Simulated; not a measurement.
# KF (Fm-3m): F_i (8-fold void), q = 0

How does the lattice of KF (Fm-3m) respond to F_i (8-fold void) at charge 0, and which states lie at the filling edge? The model is a cell of 54 host atoms with 1 F put in.

Program: an electronic-structure code. Level of theory: plane-wave PAW DFT, PBEsol and HSE06; relaxation and single points of a defect supercell. Results are calculated unless marked as measured.

## (1) Starting point

The cell holds 55 atoms: 27 K and 28 F. Its edges and angles: a = 11.262 Å, b = 11.262 Å, c = 11.262 Å, α = 60.0°, β = 60.0°, γ = 60.0°. It derives from KF (space group Fm-3m). Nearest the centre at fractional (0.750, 0.750, 0.083): F55 at 0.00 Å, F54 at 2.30 Å, K49 at 2.30 Å, F32 at 2.30 Å, F44 at 2.30 Å, K13 at 2.30 Å, K37 at 2.30 Å, K51 at 2.30 Å.

Coordinates:

```xyz
55
Lattice="0.0000 7.9632 7.9632 7.9632 0.0000 7.9632 7.9632 7.9632 0.0000" Properties=species:S:1:pos:R:3 pbc="T T T"
K     0.0000    0.0000    0.0000
F     2.6544    2.6544    2.6544
K     2.6544    2.6544    0.0000
F     5.3088    5.3088    2.6544
K     5.3088    5.3088    0.0000
F     7.9632    7.9632    2.6544
K     2.6544    0.0000    2.6544
F     5.3088    2.6544    5.3088
K     5.3088    2.6544    2.6544
F     7.9632    5.3088    5.3088
K     7.9632    5.3088    2.6544
F    10.6177    7.9632    5.3088
K     5.3088    0.0000    5.3088
F     7.9632    2.6544    7.9632
K     7.9632    2.6544    5.3088
F    10.6177    5.3088    7.9632
K    10.6177    5.3088    5.3088
F    13.2721    7.9632    7.9632
K     0.0000    2.6544    2.6544
F     2.6544    5.3088    5.3088
K     2.6544    5.3088    2.6544
F     5.3088    7.9632    5.3088
K     5.3088    7.9632    2.6544
F     7.9632   10.6177    5.3088
K     2.6544    2.6544    5.3088
F     5.3088    5.3088    7.9632
K     5.3088    5.3088    5.3088
F     7.9632    7.9632    7.9632
K     7.9632    7.9632    5.3088
F    10.6177   10.6177    7.9632
K     5.3088    2.6544    7.9632
F     7.9632    5.3088   10.6177
K     7.9632    5.3088    7.9632
F    10.6177    7.9632   10.6177
K    10.6177    7.9632    7.9632
F    13.2721   10.6177   10.6177
K     0.0000    5.3088    5.3088
F     2.6544    7.9632    7.9632
K     2.6544    7.9632    5.3088
F     5.3088   10.6177    7.9632
K     5.3088   10.6177    5.3088
F     7.9632   13.2721    7.9632
K     2.6544    5.3088    7.9632
F     5.3088    7.9632   10.6177
K     5.3088    7.9632    7.9632
F     7.9632   10.6177   10.6177
K     7.9632   10.6177    7.9632
F    10.6177   13.2721   10.6177
K     5.3088    5.3088   10.6177
F     7.9632    7.9632   13.2721
K     7.9632    7.9632   10.6177
F    10.6177   10.6177   13.2721
K    10.6177   10.6177   10.6177
F    13.2721   13.2721   13.2721
F     6.6360    6.6360   11.9449
```

The host's dielectric constants go in as inputs: 2.02 for the electrons alone, 6.21 with the ions, from a response run on this crystal (DFPT, PBEsol) at that run's own cell.

The cell's shortest repeat is 11.3 Å.

The total moment is held at 1 μB.

## (2) Geometry, PBEsol

Each atom starts 0.05 Å or so off its site in a random direction: a symmetric start keeps its symmetry, and would miss off-centre moves and Jahn–Teller distortions. Forces are taken at one point at (¼, ¼, ¼). The electron count is odd, so at least one spin is unpaired; this run locks the moment at 1 μB.

q0_M1.relax/input.yaml reads:

```yaml
crystal:
  lattice:
    - [0.0, 2.6544134, 2.6544134]
    - [2.6544134, 0.0, 2.6544134]
    - [2.6544134, 2.6544134, 0.0]
  atoms:
    - { symbol: K, position: [0.0, 0.0, 0.0] }
    - { symbol: F, position: [0.5, 0.5, 0.5] }
  supercell: [3, 3, 3]
  defects: [{ interstitial: { symbol: F, position: [0.75, 0.75, 0.083333] } }]
basis:
  ecutwfc: 420
  xc_grid: 2
hamiltonian:
  xc: pbesol
  pseudopotentials: { kind: paw, paw: { folder: soft_1 }, xc_functional: pbe }
kpoints:
  mp_grid: { grid: [1, 1, 1], shift: [0.25, 0.25, 0.25] }
magnetization:
  spin_polarized: true
  initial_magnetization: 1
  spin_locking: { lock_magnetization: hard }
scf:
  occupations: { method: fixed }
  max_iter: 60
output:
  forces: true
  charged_corrections:
    epsilon: 2.02
    static_epsilon: 6.21
    defect_position: [0.75, 0.75, 0.083333]
relax:
  f_tol: 0.02
  max_steps: 60
  random_displacement: { amplitude: 0.05, seed: 999 }
checkpoint:
  write: "../q0_M1.relax.run"
  compress: false
  write_wavefunctions: true
  write_every: 100000
```

On the command line:

```
dft run input.yaml --threads 4 --pin off --max-ram 14131MiB --backend cpu --events-out ev --progress --plain --runs-dir out
```

Numbers of over 12 decimals in the logs are rounded to 6 here.

The program printed:

```text
[... repeated set-up lines and file paths are left out, and long positions are rounded to six places ...]
Engine: dft, aarch64-unknown-linux-gnu
Pseudopotentials: kind: paw
Pseudopotential: K, paw, valence charge 9, recommended cutoff 420 eV (normal), soft_1/K.paw
Pseudopotential: F, paw, valence charge 7, recommended cutoff 420 eV (normal), soft_1/F.paw
Functional definition: PBEsol
  exchange = pbesol_x
  correlation = pbesol_c
Crystal: 55 atoms, lattice volume = 1009.949 Å³
Basis set: ecut = 420 eV, 19795 PW (Γ), exchange–correlation on 160×160×160 points (8 copies of the dense FFT grid, shifted against one another)
Bands: 275, of which v1, the nominal top of the filled ones, is band 220 counted from 1 (219 counted from 0)
Symmetry: 1 space group operations
k-points: 1
Non-local potential: K, projectors of the file, l = 0: 3, l = 1: 2, l = 2: 2
Non-local potential: F, projectors of the file, l = 0: 2, l = 1: 2, l = 2: 1
PAW form: soft (Blöchl's): semilocal exchange-correlation on the pseudo side does not see the compensation charge
PAW frozen core: K, regenerated for the run's functional, and the local potential with it (the file was generated under x = pbe(κ = 0.804, μ = 0.219515), c = pbe(β = 0.066725))
PAW frozen core: F, regenerated for the run's functional, and the local potential with it (the file was generated under x = pbe(κ = 0.804, μ = 0.219515), c = pbe(β = 0.066725))
PAW one-centre angular grid: K, 110 points (default); XC on 64 Gauss nodes
PAW one-centre angular grid: F, 110 points (default); XC on 64 Gauss nodes
Initial density: superposition of atomic densities (chi_scale 0.1, normalization cell, long waves kept (reshape's long-wave potential 0.40 eV rms))
Starting moments: Σ|m| = 1 μB on 55 of 55 sites
Initial wavefunctions: pseudopotential atomic-orbital guess
Functional: x = pbesol(κ = 0.804, μ = 0.123457), c = pbesol(β = 0.046)
SCF iter   1: F=—  HF=-63507.482512 eV  |F-HF|=—  |Δ(HF+E_count)|=         —  Δρ=1.13e-1 (↑1.09e-1 ↓1.13e-1)  dr2=4.81e2  dr2_m=6.09e-1  M=1.000 μB ∫|m|=1.063 μB  β_m=0.30  ethr=3.10e-3  ⟨swp⟩=6.0  Hψ=1608  notcnv=0  defer=106
preconditioner: auto → Resta (q_TF=auto, 2.375 Å⁻¹)  ε∞=3.3  [insulator: Δε(μ)=0.083 eV  Ē_g=14.987 eV  n_scr=258 (ndim 8)  ℏωp=22.9 eV  f_vac=0.000  ε∞_Penn≈3.3]
spin=Collinear: Resta preconditioning applied to the charge; magnetization (m = ρ↑ − ρ↓) channel mixes plain (no charge-response kernel on spin).
SCF iter   2: F=—  HF=-63420.549839 eV  |F-HF|=—  |Δ(HF+E_count)|=    8.69e1  Δρ=3.41e-2 (↑2.56e-2 ↓3.41e-2)  dr2=3.54e1  dr2_m=1.09e0  M=1.000 μB ∫|m|=1.069 μB  β_m=0.31  ethr=3.10e-3  ⟨swp⟩=3.0  Hψ=1217  notcnv=0  defer=105
SCF iter   3: F=—  HF=-63414.660390 eV  |F-HF|=—  |Δ(HF+E_count)|=    5.89e0  Δρ=2.27e-2 (↑1.51e-2 ↓2.27e-2)  dr2=1.31e1  dr2_m=7.63e-1  M=1.000 μB ∫|m|=1.099 μB  β_m=0.38  ethr=3.10e-3  ⟨swp⟩=2.5  Hψ=983  notcnv=0  defer=102
SCF iter   4: F=—  HF=-63412.735844 eV  |F-HF|=—  |Δ(HF+E_count)|=    1.92e0  Δρ=2.00e-2 (↑9.48e-3 ↓2.00e-2)  dr2=6.53e0  dr2_m=7.10e-1  M=1.000 μB ∫|m|=1.107 μB  β_m=0.46  ethr=3.00e-3  ⟨swp⟩=2.0  Hψ=961  notcnv=0  defer=107
SCF iter   5: F=—  HF=-63412.307537 eV  |F-HF|=—  |Δ(HF+E_count)|=   4.28e-1  Δρ=2.03e-2 (↑6.97e-3 ↓2.03e-2)  dr2=5.30e0  dr2_m=6.35e-1  M=1.000 μB ∫|m|=1.107 μB  β_m=0.42  ethr=1.49e-3  ⟨swp⟩=2.5  Hψ=980  notcnv=0  defer=105
SCF iter   6: F=—  HF=-63412.030349 eV  |F-HF|=—  |Δ(HF+E_count)|=   2.77e-1  Δρ=1.70e-2 (↑3.10e-3 ↓1.70e-2)  dr2=2.50e0  dr2_m=6.44e-1  M=1.000 μB ∫|m|=1.112 μB  β_m=0.43  ethr=1.21e-3  ⟨swp⟩=2.0  Hψ=841  notcnv=0  defer=107
SCF iter   7: F=—  HF=-63412.064689 eV  |F-HF|=—  |Δ(HF+E_count)|=   3.43e-2  Δρ=1.52e-2 (↑3.37e-3 ↓1.52e-2)  dr2=2.03e0  dr2_m=4.38e-1  M=1.000 μB ∫|m|=1.108 μB  β_m=0.34  ethr=5.70e-4  ⟨swp⟩=2.0  Hψ=977  notcnv=0  defer=107
SCF iter   8: F=—  HF=-63411.970876 eV  |F-HF|=—  |Δ(HF+E_count)|=   9.38e-2  Δρ=1.15e-2 (↑1.84e-3 ↓1.15e-2)  dr2=7.14e-1  dr2_m=3.06e-1  M=1.000 μB ∫|m|=1.105 μB  β_m=0.49  ethr=4.61e-4  ⟨swp⟩=2.0  Hψ=620  notcnv=0  defer=107
SCF iter   9: F=—  HF=-63412.024991 eV  |F-HF|=—  |Δ(HF+E_count)|=   5.41e-2  Δρ=1.08e-2 (↑1.09e-3 ↓1.08e-2)  dr2=7.84e-1  dr2_m=2.64e-1  M=1.000 μB ∫|m|=1.091 μB  β_m=0.46  ethr=1.63e-4  ⟨swp⟩=2.0  Hψ=868  notcnv=0  defer=107
SCF iter  10: F=—  HF=-63412.112291 eV  |F-HF|=—  |Δ(HF+E_count)|=   8.73e-2  Δρ=1.83e-2 (↑5.01e-4 ↓1.83e-2)  dr2=2.25e0  dr2_m=7.67e-1  M=1.000 μB ∫|m|=1.132 μB  β_m=0.36  ethr=1.63e-4  ⟨swp⟩=2.5  Hψ=732  notcnv=0  defer=107  recentre
SCF iter  11: F=—  HF=-63412.031429 eV  |F-HF|=—  |Δ(HF+E_count)|=   8.09e-2  Δρ=1.21e-2 (↑4.93e-4 ↓1.21e-2)  dr2=8.51e-1  dr2_m=3.35e-1  M=1.000 μB ∫|m|=1.096 μB  β_m=0.37  ethr=1.63e-4  ⟨swp⟩=2.0  Hψ=784  notcnv=0  defer=107
SCF iter  12: F=—  HF=-63412.032651 eV  |F-HF|=—  |Δ(HF+E_count)|=   1.22e-3  Δρ=7.09e-3 (↑4.64e-4 ↓7.09e-3)  dr2=3.16e-1  dr2_m=1.13e-1  M=1.000 μB ∫|m|=1.093 μB  β_m=0.32  ethr=1.63e-4  ⟨swp⟩=1.0  Hψ=454  notcnv=0  defer=96
SCF iter  13: F=—  HF=-63412.051391 eV  |F-HF|=—  |Δ(HF+E_count)|=   1.87e-2  Δρ=1.83e-2 (↑3.18e-4 ↓1.83e-2)  dr2=2.33e0  dr2_m=7.76e-1  M=1.000 μB ∫|m|=1.120 μB  β_m=0.32  ethr=7.21e-5  ⟨swp⟩=1.5  Hψ=455  notcnv=0  defer=106  recentre
SCF iter  14: F=—  HF=-63412.034553 eV  |F-HF|=—  |Δ(HF+E_count)|=   1.68e-2  Δρ=8.73e-3 (↑3.36e-4 ↓8.73e-3)  dr2=4.17e-1  dr2_m=1.75e-1  M=1.000 μB ∫|m|=1.086 μB  β_m=0.10  ethr=7.21e-5  ⟨swp⟩=1.5  Hψ=455  notcnv=0  defer=102
SCF iter  15: F=—  HF=-63412.034137 eV  |F-HF|=—  |Δ(HF+E_count)|=   4.16e-4  Δρ=5.88e-3 (↑3.31e-4 ↓5.88e-3)  dr2=1.10e-1  dr2_m=8.06e-2  M=1.000 μB ∫|m|=1.080 μB  β_m=0.70  ethr=7.21e-5  ⟨swp⟩=1.0  Hψ=521  notcnv=0  defer=100
SCF iter  16: F=—  HF=-63412.062813 eV  |F-HF|=—  |Δ(HF+E_count)|=   2.87e-2  Δρ=1.48e-2 (↑5.51e-4 ↓1.48e-2)  dr2=1.28e0  dr2_m=4.91e-1  M=1.000 μB ∫|m|=1.103 μB  β_m=0.44  ethr=2.50e-5  ⟨swp⟩=2.0  Hψ=734  notcnv=0  defer=107  recentre
SCF iter  17: F=—  HF=-63412.037405 eV  |F-HF|=—  |Δ(HF+E_count)|=   2.54e-2  Δρ=6.50e-3 (↑2.22e-4 ↓6.50e-3)  dr2=1.18e-1  dr2_m=9.85e-2  M=1.000 μB ∫|m|=1.080 μB  β_m=0.70  ethr=2.50e-5  ⟨swp⟩=2.0  Hψ=909  notcnv=0  defer=107
SCF iter  18: F=—  HF=-63412.045665 eV  |F-HF|=—  |Δ(HF+E_count)|=   8.26e-3  Δρ=6.45e-3 (↑2.31e-4 ↓6.45e-3)  dr2=2.43e-1  dr2_m=9.44e-2  M=1.000 μB ∫|m|=1.089 μB  β_m=0.79  ethr=2.50e-5  ⟨swp⟩=2.0  Hψ=718  notcnv=0  defer=107
SCF iter  19: F=—  HF=-63412.046339 eV  |F-HF|=—  |Δ(HF+E_count)|=   6.74e-4  Δρ=6.15e-3 (↑3.10e-4 ↓6.15e-3)  dr2=1.46e-1  dr2_m=8.65e-2  M=1.000 μB ∫|m|=1.083 μB  β_m=0.51  ethr=2.50e-5  ⟨swp⟩=2.0  Hψ=734  notcnv=0  defer=107
[...]
relax step   2: F+E_penalty+E_count = -63412.68885464 eV  Δ(F+E_penalty+E_count) = -6.383e-1 eV  max|allowed force component| = 2.749e-1 eV/Å  Δτ_max = 0.1947 Å  (23 SCF iters, dr2 threshold 3.55e-5 eV, accepted)
relax step   3: F+E_penalty+E_count = -63412.91032739 eV  Δ(F+E_penalty+E_count) = -2.215e-1 eV  max|allowed force component| = 3.211e-1 eV/Å  Δτ_max = 0.2000 Å  (12 SCF iters, dr2 threshold 4.72e-6 eV, accepted)
relax step   4: F+E_penalty+E_count = -63412.97049978 eV  Δ(F+E_penalty+E_count) = -6.017e-2 eV  max|allowed force component| = 1.400e-1 eV/Å  Δτ_max = 0.1946 Å  (9 SCF iters, dr2 threshold 1.37e-5 eV, accepted)
relax step   5: F+E_penalty+E_count = -63413.04445856 eV  Δ(F+E_penalty+E_count) = -7.396e-2 eV  max|allowed force component| = 5.466e-2 eV/Å  Δτ_max = 0.2000 Å  (9 SCF iters, dr2 threshold 3.73e-6 eV, accepted)
relax step   6: F+E_penalty+E_count = -63413.06438348 eV  Δ(F+E_penalty+E_count) = -1.992e-2 eV  max|allowed force component| = 6.103e-2 eV/Å  Δτ_max = 0.2000 Å  (10 SCF iters, dr2 threshold 4.55e-7 eV, accepted)
relax step   7: F+E_penalty+E_count = -63413.06616927 eV  Δ(F+E_penalty+E_count) = -1.786e-3 eV  max|allowed force component| = 9.813e-2 eV/Å  Δτ_max = 0.1965 Å  (10 SCF iters, dr2 threshold 5.67e-7 eV, accepted)
relax step   8: F+E_penalty+E_count = -63413.06160980 eV  Δ(F+E_penalty+E_count) = +4.559e-3 eV  max|allowed force component| = 1.294e-1 eV/Å  Δτ_max = 0.2000 Å  (9 SCF iters, dr2 threshold 9.63e-6 eV, rejected (line search))
relax step   9: F+E_penalty+E_count = -63413.07476936 eV  Δ(F+E_penalty+E_count) = -8.600e-3 eV  max|allowed force component| = 9.909e-3 eV/Å  Δτ_max = 0.0710 Å  (11 SCF iters, accepted)
SCF iter   1: F=—  HF=-63413.073794 eV  |F-HF|=—  |Δ(HF+E_count)|=         —  Δρ=1.18e-3 (↑3.70e-4 ↓1.18e-3)  dr2=7.38e-3  dr2_m=3.85e-3  M=1.000 μB ∫|m|=1.104 μB  β_m=0.30  ethr=2.84e-5  ⟨swp⟩=4.0  Hψ=1143  notcnv=0  defer=107
SCF iter   2: F=—  HF=-63413.073222 eV  |F-HF|=—  |Δ(HF+E_count)|=   5.72e-4  Δρ=8.06e-4 (↑2.65e-4 ↓8.06e-4)  dr2=2.97e-3  dr2_m=2.00e-3  M=1.000 μB ∫|m|=1.104 μB  β_m=0.59  ethr=1.68e-6  ⟨swp⟩=2.0  Hψ=863  notcnv=0  defer=107
SCF iter   3: F=—  HF=-63413.073465 eV  |F-HF|=—  |Δ(HF+E_count)|=   2.43e-4  Δρ=3.08e-4 (↑1.23e-4 ↓3.08e-4)  dr2=1.08e-3  dr2_m=1.65e-4  M=1.000 μB ∫|m|=1.104 μB  β_m=0.48  ethr=6.77e-7  ⟨swp⟩=2.0  Hψ=838  notcnv=0  defer=101
SCF iter   4: F=—  HF=-63413.073313 eV  |F-HF|=—  |Δ(HF+E_count)|=   1.52e-4  Δρ=6.07e-5 (↑6.07e-5 ↓5.97e-5)  dr2=3.34e-5  dr2_m=1.64e-5  M=1.000 μB ∫|m|=1.104 μB  β_m=0.57  ethr=2.46e-7  ⟨swp⟩=2.0  Hψ=836  notcnv=0  defer=100
SCF iter   5: F=—  HF=-63413.074830 eV  |F-HF|=—  |Δ(HF+E_count)|=   1.52e-3  Δρ=5.98e-5 (↑2.30e-5 ↓5.98e-5)  dr2=4.65e-5  dr2_m=5.79e-6  M=1.000 μB ∫|m|=1.104 μB  β_m=0.57  ethr=7.61e-9  ⟨swp⟩=2.0  Hψ=833  notcnv=0  defer=100
SCF iter   6: F=—  HF=-63413.074824 eV  |F-HF|=—  |Δ(HF+E_count)|=   5.57e-6  Δρ=6.84e-6 (↑6.84e-6 ↓6.07e-6)  dr2=8.22e-7  dr2_m=7.06e-8  M=1.000 μB ∫|m|=1.104 μB  β_m=0.61  ethr=7.61e-9  ⟨swp⟩=2.0  Hψ=802  notcnv=0  defer=100
SCF iter   7: F=—  HF=-63413.074824 eV  |F-HF|=—  |Δ(HF+E_count)|=   5.60e-8  Δρ=2.11e-6 (↑2.10e-6 ↓2.11e-6)  dr2=1.39e-7  dr2_m=2.19e-9  M=1.000 μB ∫|m|=1.104 μB  β_m=0.60  ethr=1.87e-10  ⟨swp⟩=2.0  Hψ=835  notcnv=0  defer=100
SCF iter   8: F=-63413.074824 eV  HF=-63413.074824 eV  |F-HF|=1.75e-8  |Δ(HF+E_count)|=   3.06e-8  Δρ=8.33e-7 (↑8.01e-7 ↓8.33e-7)  dr2=2.53e-8  dr2_m=3.78e-10  M=1.000 μB ∫|m|=1.104 μB  ethr=2.28e-11  ⟨swp⟩=3.0  Hψ=1382  notcnv=0
SCF 10 converged in 8 iterations: F = -63413.074824 eV  dr2 = 2.53e-8
relax step  10: F+E_penalty+E_count = -63413.07482413 eV  Δ(F+E_penalty+E_count) = -5.477e-5 eV  max|allowed force component| = 8.869e-3 eV/Å  Δτ_max = 0.0205 Å  (8 SCF iters, accepted)
NSCF: frozen V_eff on 1 k-points
the band table was solved once a step of the walk had ended and its energy, with any forces and stress, was formed, with the checks that follow a solve (2397 applications of the Hamiltonian). They found nothing against the state; [...]
SCF converged after 8 iterations
Stability checked in part: among states of this total moment the steps that led to this state did not find it unstable. No probe was made; neither looks for a lower state of another moment (fixed_total_moment; see scf.lower_state_search)
Magnetization: 1.0000 μB (220.0000 up, 219.0000 down)
Absolute magnetization: 1.1060 μB (∫|ρ↑−ρ↓|, with the PAW one-centre terms)
Spin contamination: 0.0023 ħ² per cell (⟨S²⟩ above its minimum at these occupations)
Per-site moments (μB) at R_I (Å): [(-1.4862202053092252e-6, 1.079983), (0.00862451, 1.089091), (-2.462040326175756e-5, 1.089834), [... 52 left out ...]
Free energy (F): -63413.074824 eV
Harris-Foulkes:  -63413.074824 eV  (|F-HF|=1.75e-8)
Internal energy: -63413.074824 eV  (E = F + TS)
E sigma→0 (E₀):  -63413.074824 eV
Fermi energy:    1.551266 (↑ 1.551266, ↓ 1.547725) eV
--- Per-component energies (eV) ---
  E_band       = -3343.991192
  E_kinetic    = 12433.644314
  E_local      = -30366.352333  (includes V_loc(G=0)·N_el)
  E_nonlocal   = 2812.932136
  E_hartree    = 10910.097336
  E_xc         = -5766.727476
  E_vxc        = -7215.241784  (∫ρ·V_xc dr)
  E_paw        = -26113.297921  (= ΣΔE_a)
  E_vpaw       = -2829.186935  (= ΣTr[D̂ρ^β])
  E_aug_tail   = 0.019381  (compensation charges beyond the density's cutoff)
  E_ewald      = -27327.491558
  E_core_change = 4.101297  (= ΣΔE_core)
  E_smearing   = -0.000000  (= −TS)
  E_closure    = -0.000000  (closes the sum)
  Σ components = -63413.074824   (vs F -63413.074824, Δ=0.00e0)
--- Forces (eV/Å), atoms counted from 1 ---
  atom   1  K      0.00282330     0.00257279     0.00283688
  atom   2  F     -0.00099953     0.00146006     0.00067050
  [... 10 atoms left out ...]
  atom  13  K      0.00236491     0.00629285     0.00222486
  [... 18 atoms left out ...]
  atom  32  F      0.00703769    -0.00886794    -0.00027123
  [... 4 atoms left out ...]
  atom  37  K     -0.00093461    -0.00006840     0.00261774
  [... 6 atoms left out ...]
  atom  44  F      0.00534160    -0.00314991     0.00222889
  [... 3 atoms left out ...]
  atom  48  F     -0.00076451     0.00117606     0.00045564
  atom  49  K     -0.00134412    -0.00164535    -0.00049858
  atom  50  F      0.00131510    -0.00218502    -0.00028429
  atom  51  K     -0.00875942    -0.00286806     0.00187261
  [... 2 atoms left out ...]
  atom  54  F      0.00175733     0.00250329    -0.00261125
  atom  55  F     -0.00875158     0.00804990    -0.00444718
  max |Σ_I F_I| component: 1.60e-4 eV/Å
--- Band table (eV) ---
  k-point 0 ↑: bands = ["-24.4270", "-24.3218", "-24.2881", "-24.2731", [... 267 left out ...] "12.1377", "12.1790", "12.3332", "12.3945"]
  k-point 0 ↓: bands = ["-24.4270", "-24.3215", "-24.2883", "-24.2731", [... 267 left out ...] "12.1425", "12.1847", "12.3346", "12.3990"]
--- Relaxed structure (10 steps of the walk, 9 accepted, 0 SCFs on fresh bases) ---
  F+E_penalty+E_count = -63413.07482413 eV   max|allowed force component| = 8.869e-3 eV/Å
  atoms:
    - { symbol: K, position: [-0.000363, -0.000731, 0.001033] }
    - { symbol: F, position: [0.169544, 0.165915, 0.164998] }
    [... 10 atoms left out ...]
    - { symbol: K, position: [-0.012160, 0.669639, 0.003814] }
    [... 18 atoms left out ...]
    - { symbol: F, position: [0.490663, 0.845189, 0.165022] }
    [... 4 atoms left out ...]
    - { symbol: K, position: [0.671874, -0.011971, 0.002893] }
    [... 6 atoms left out ...]
    - { symbol: F, position: [0.875396, 0.460247, 0.164861] }
    [... 3 atoms left out ...]
    - { symbol: F, position: [0.838944, 0.496022, 0.824211] }
    - { symbol: K, position: [0.659641, 0.672310, -0.037173] }
    - { symbol: F, position: [0.833983, 0.836444, 0.175079] }
    - { symbol: K, position: [0.659254, 0.672542, 0.371190] }
    [... 2 atoms left out ...]
    - { symbol: F, position: [0.833859, 0.836752, 0.819881] }
    - { symbol: F, position: [0.711806, 0.655130, 0.149508] }
```

Run time: 6.1 min. Hardware: 4 threads of Arm Neoverse V1, shared host; peak memory 3 GiB; 24 min of CPU time.

Step by step:

```csv
step,energy less that of the first step (eV),largest force component (eV/Å)
1,0.0000,0.7540
2,-0.6383,0.2749
3,-0.8598,0.3211
4,-0.9200,0.1400
5,-0.9940,0.0547
6,-1.0139,0.0610
7,-1.0157,0.0981
8,-1.0111,0.1294
9,-1.0243,0.0099
10,-1.0243,0.0089
```

Relaxation step 8 was tried and not accepted.

The atoms that moved most (Å, from the sites as typed, ahead of the random displacement, the mean shift of all atoms taken out):

```
atom      dx      dy      dz  length
 F55  -0.220   0.223  -1.058   1.104
 F44  -0.322   0.321   0.020   0.455
 K51   0.357   0.243  -0.011   0.432
 K49  -0.242  -0.352  -0.010   0.427
 F34   0.164  -0.009   0.016   0.165
 F36   0.007  -0.160   0.016   0.161
  K9   0.013   0.138   0.025   0.141
  K7  -0.137  -0.015   0.026   0.140
```

The largest force component ends at 0.0089 eV/Å, within the tolerance of 0.02 eV/Å. The energy fell by 1.02 eV, counted from the randomly displaced start.

Neighbours of F55 at the end:

```
atom  distance (Å)
 F44         2.034
 F32         2.329
 K49         2.349
 K51         2.349
 K13         2.743
 K37         3.138
 F50         3.153
 F54         3.157
 K45         3.182
```

(Part 1 of 3 ends here.)

[Logs are printed without paths, hosts, clocks, repeated set-up lines and the standing remarks that a program may print on its own settings, such as how far it seeks lower states.]

[Hosts, paths, dates, database ids (printed as entryN), source tags and the programs' standing remarks are cut or masked in the printed files.]

[A defect's name tells the site on which it was built; relaxed atoms can leave that site.]

[For some hosts the program warned that the k-mesh of the response run may be too coarse for force constants and the static dielectric constant; such warnings are not shown here.]
